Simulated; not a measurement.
# V_Ca in CaI2 (P-3m1), charge 0, part 2 of 2

One charge state (0) of a vacancy in CaI2 (P-3m1), run in a cell of 54 host atoms with 1 Ca taken out.

Plane-wave PAW DFT, PBEsol and PBEsol with spin-orbit coupling; relaxation and single points of a defect supercell.

So far. Step 4 (Single point): Under PBEsol at one point at (¼, ¼, ¼), the highest filled state is spin up, spread over 6 of 53 atoms, and the lowest empty one, 0.37 eV above it, is spin down, spread over 6 of 53 atoms.

## Step 5: Single point, PBEsol with spin-orbit coupling

Spin–orbit coupling can split band edges and defect states; the structure is kept. This run also reports how far each state near the gap is spread.

File q0_M2.soc/input.yaml:

```yaml
crystal:
  lattice:
    - [13.27952915, 8.0e-08, 0.0]
    - [-6.63976465, 11.50040955, 0.0]
    - [0.0, 0.0, 14.28858434]
  atoms:
    - { symbol: Ca, position: [-1.4e-05, 0.000138, -0.000153] }
    - { symbol: I, position: [0.112364, 0.22222, 0.1233] }
    - { symbol: I, position: [0.225498, 0.10835, 0.37267] }
    - { symbol: Ca, position: [0.011633, 0.012353, 0.500229] }
    - { symbol: I, position: [0.108118, 0.226376, 0.627744] }
    - { symbol: I, position: [0.221937, 0.112777, 0.876449] }
    - { symbol: Ca, position: [0.001073, 0.333667, 0.001445] }
    - { symbol: I, position: [0.11286, 0.556934, 0.123559] }
    - { symbol: I, position: [0.216248, 0.435398, 0.372027] }
    - { symbol: Ca, position: [-0.002312, 0.336845, 0.499342] }
    - { symbol: I, position: [0.128055, 0.558351, 0.620702], spin: 0.01, spin_axis: [0, 0, 1] }
    - { symbol: I, position: [0.222902, 0.445013, 0.87681] }
    - { symbol: Ca, position: [0.000608, 0.666863, 7.7e-05] }
    - { symbol: I, position: [0.111787, 0.88962, 0.122715] }
    - { symbol: I, position: [0.204983, 0.77643, 0.379942], spin: 0.01, spin_axis: [0, 0, 1] }
    - { symbol: Ca, position: [-0.005177, 0.665654, 0.52017] }
    - { symbol: I, position: [0.117034, 0.899274, 0.628456] }
    - { symbol: I, position: [0.221754, 0.777966, 0.875573] }
    - { symbol: Ca, position: [0.333418, 0.001143, -0.002318] }
    - { symbol: I, position: [0.445139, 0.222867, 0.122717] }
    - { symbol: I, position: [0.557411, 0.128617, 0.379918], spin: 0.011, spin_axis: [0, 0, 1] }
    - { symbol: Ca, position: [0.335725, -0.002097, 0.501477] }
    - { symbol: I, position: [0.434691, 0.216701, 0.628351] }
    - { symbol: I, position: [0.556639, 0.112728, 0.875627] }
    - { symbol: Ca, position: [0.334506, 0.334644, -5.5e-05] }
    - { symbol: I, position: [0.444989, 0.556966, 0.1226] }
    - { symbol: I, position: [0.560584, 0.470995, 0.408688], spin: 0.454, spin_axis: [0, 0, 1] }
    - { symbol: Ca, position: [0.32208, 0.322504, 0.500184] }
    - { symbol: I, position: [0.472908, 0.56216, 0.589331], spin: 0.453, spin_axis: [0, 0, 1] }
    - { symbol: I, position: [0.55642, 0.445207, 0.876967] }
    - { symbol: Ca, position: [0.333956, 0.667978, -0.00109] }
    - { symbol: I, position: [0.443789, 0.890647, 0.120346] }
    - { symbol: I, position: [0.545995, 0.788958, 0.354001], spin: 0.014, spin_axis: [0, 0, 1] }
    - { symbol: Ca, position: [0.33816, 0.669115, 0.480522] }
    - { symbol: I, position: [0.451138, 0.882748, 0.614744], spin: 0.017, spin_axis: [0, 0, 1] }
    - { symbol: I, position: [0.556653, 0.778172, 0.87512] }
    - { symbol: Ca, position: [0.666656, 0.000655, -0.000847] }
    - { symbol: I, position: [0.777765, 0.221954, 0.123535] }
    - { symbol: I, position: [0.898628, 0.118062, 0.372216] }
    - { symbol: Ca, position: [0.665212, -0.003705, 0.481028] }
    - { symbol: I, position: [0.776135, 0.206309, 0.620903], spin: 0.011, spin_axis: [0, 0, 1] }
    - { symbol: I, position: [0.889501, 0.111756, 0.87682] }
    - { symbol: Ca, position: [0.667799, 0.334079, -0.000111] }
    - { symbol: I, position: [0.778066, 0.556446, 0.124165] }
    - { symbol: I, position: [0.882167, 0.452028, 0.385959], spin: 0.017, spin_axis: [0, 0, 1] }
    - { symbol: Ca, position: [0.668301, 0.338622, 0.519884] }
    - { symbol: I, position: [0.787539, 0.545616, 0.647059], spin: 0.014, spin_axis: [0, 0, 1] }
    - { symbol: I, position: [0.890881, 0.443933, 0.878855] }
    - { symbol: Ca, position: [0.66726, 0.667359, -0.000187] }
    - { symbol: I, position: [0.777752, 0.889589, 0.122667] }
    - { symbol: I, position: [0.859906, 0.772668, 0.411638], spin: 0.452, spin_axis: [0, 0, 1] }
    - { symbol: I, position: [0.773258, 0.864406, 0.592391], spin: 0.455, spin_axis: [0, 0, 1] }
    - { symbol: I, position: [0.88943, 0.778101, 0.877025] }
  host:
    repeats: [3, 3, 2]
    atoms:
      - { symbol: Ca, position: [0.0, 0.0, 0.0] }
      - { symbol: I, position: [0.333333, 0.666667, 0.24712] }
      - { symbol: I, position: [0.666667, 0.333333, 0.75288] }
basis:
  ecutwfc: 420
  xc_grid: 2
hamiltonian:
  xc: pbesol
  pseudopotentials: { kind: paw_fr, paw: { folder: soft_1 }, xc_functional: pbe }
kpoints:
  mp_grid: { grid: [1, 1, 1], shift: [0.25, 0.25, 0.25] }
magnetization:
  noncollinear: true
  spin_orbit: true
scf:
  occupations: { method: fermi_dirac, width: 0.01 }
  max_iter: 100
output:
  forces: true
  charged_corrections:
    epsilon: [3.92, 3.92, 3.49]
    static_epsilon: [6.75, 6.75, 4.08]
    defect_position: [0.666667, 0.666667, 0.5]
  eigenvalues: true
  eigenstates: { localisation: true }
  populations: true
  write_density: true
  write_potential: true
  volumetric_format: npy
checkpoint:
  write: "../q0_M2.soc.run"
  compress: false
  write_wavefunctions: false
  write_every: 100000
```

The run is started by

```console
> dft run input.yaml --threads 6 --pin off --max-ram 65945MiB --backend cuda --events-out ev --progress --plain --runs-dir out
```

Wall time 51 s (1 × NVIDIA H100 80GB HBM3 with 6 threads of AMD EPYC 7R13 (Zen 3), shared host); peak memory 13 GiB; 3 min of CPU time.

Under PBEsol with spin-orbit coupling at one point at (¼, ¼, ¼) the largest force component on this structure is 0.15 eV/Å, so it isn't at rest in these settings.

Under PBEsol with spin-orbit coupling at one point at (¼, ¼, ¼), the highest filled state is spread over 12 of 53 atoms, and the lowest empty one, 0.33 eV above it, is spread over 6 of 53 atoms.

Electrostatic potential energy in the ab plane at fractional z = 0.500, through the centre, with atoms of Ca within 0.45 Å of it. With pseudopotentials it is smooth inside the atoms' cores, unlike the true potential.

Ten even steps from '0' (-52 eV) to '9' (10 eV), each cell a mean:
```
1478999997400268999998510158999998741
7899999987656789999998656789999998877
9999999998889999999999889999999999999
9999999999999999999999999999999999999
9999999999999999999999999999999999999
8888999999998888899999999999999889999
4468999999875346899999999999999999986
0168999998720037899999999999999999741
1589999998511368999999999999999998620
7899999998767899999999999999999998766
9999999999899999989999999999999999889
9999999999999999999999999999999999999
9999999999999999999999999999999999999
8788999999999888999999998888899999999
3257899999875468899999875336899999985
0058999998510047999998730026899999730
1579999986100378999998621368999998620
7899999986435799999998767889999998766
9999999988889999999999999999999999889
9999999999999999999999999999999999999
9999999999999999999999999999999999999
8777899999998888899999999888999999999
2136899999875346899999986457899999986
0037899998620026899999740026899999850
```
Columns run along a (13.3 Å; values clipped at the 3rd and 97th percentile), rows up along b (13.3 Å). Atoms in or near the plane, at fractional coordinates: Ca at (0.01, 0.01), Ca at (0.00, 0.34), Ca at (0.99, 0.67), Ca at (0.34, 0.00), Ca at (0.32, 0.32), Ca at (0.34, 0.67), Ca at (0.67, 0.00), Ca at (0.67, 0.34).

## Step 6: What came out

- charge: 0
- energy over the lowest state of this charge, uncorrected: 0.06 eV
- energy gained in the first finished relaxation of this state as set up: 0.42 eV, from the randomly displaced start
- largest displacement from the ideal sites (PBEsol): 0.62 Å
- atoms nearest to the centre (PBEsol): I 2.56, I 2.57, I 2.60, I 2.63, I 3.49, I 3.49 Å
- highest filled state at the first k-point (PBEsol, one point at (¼, ¼, ¼)): spin up, spread over 6 of 53 atoms
- lowest empty state at the first k-point (PBEsol, one point at (¼, ¼, ¼)): 0.37 eV above it, spin down, spread over 6 of 53 atoms
- largest moment in an atom's sphere (PBEsol, one point at (¼, ¼, ¼)): 0.33 μB on I52, 2.6 Å from the centre; 3 others come within a tenth of that
- largest contact hyperfine coupling (PBEsol, one point at (¼, ¼, ¼)): 61 MHz (127I, I51)
- highest filled state at the first k-point (PBEsol with spin-orbit coupling, one point at (¼, ¼, ¼)): spread over 12 of 53 atoms
- lowest empty state at the first k-point (PBEsol with spin-orbit coupling, one point at (¼, ¼, ¼)): 0.33 eV above it, spread over 6 of 53 atoms

In words: At charge 0 the cell relaxes by 0.42 eV from its start (a figure that depends in part on that start) in its first finished relaxation; after the last one (PBEsol) atoms stand up to 0.62 Å from the ideal sites; at the first k-point (PBEsol, one point at (¼, ¼, ¼)) the highest filled state is spread over 6 of 53 atoms and the lowest empty one lies 0.37 eV above it. place-levels (PBEsol with spin-orbit coupling) holds charge 0 at 0 μB (lowest) and 2 μB (0.06 eV over the lowest), and puts (0/−1) at 0.30 eV above the valence top, with a gap of 3.20 eV. Another run of this charge, with another spin or start, lies 0.06 eV lower under PBEsol with spin-orbit coupling at one point at (¼, ¼, ¼), a margin that sampling or further relaxation can turn. The energy fell by 0.419 eV from the randomly displaced start; against the sites as typed, I51 ends farthest off, by 0.62 Å, once the mean shift is taken out. Fixed occupations did not converge here, and a width of 0.01 eV did. Limits (PBEsol results): one k-point off the zone centre stands for the whole zone; PBEsol makes the gap too small and tends to spread out bound carriers; spin–orbit coupling, which can matter with heavy atoms, is left out.

[Logs are printed without paths, hosts, clocks, repeated set-up lines and the standing remarks that a program may print on its own settings, such as how far it seeks lower states.]

[Hosts, paths, dates, database ids (printed as entryN), source tags and the programs' standing remarks are cut or masked in the printed files.]

[A defect's name tells the site on which it was built; relaxed atoms can leave that site.]

[For some hosts the program warned that the k-mesh of the response run may be too coarse for force constants and the static dielectric constant; such warnings are not shown here.]
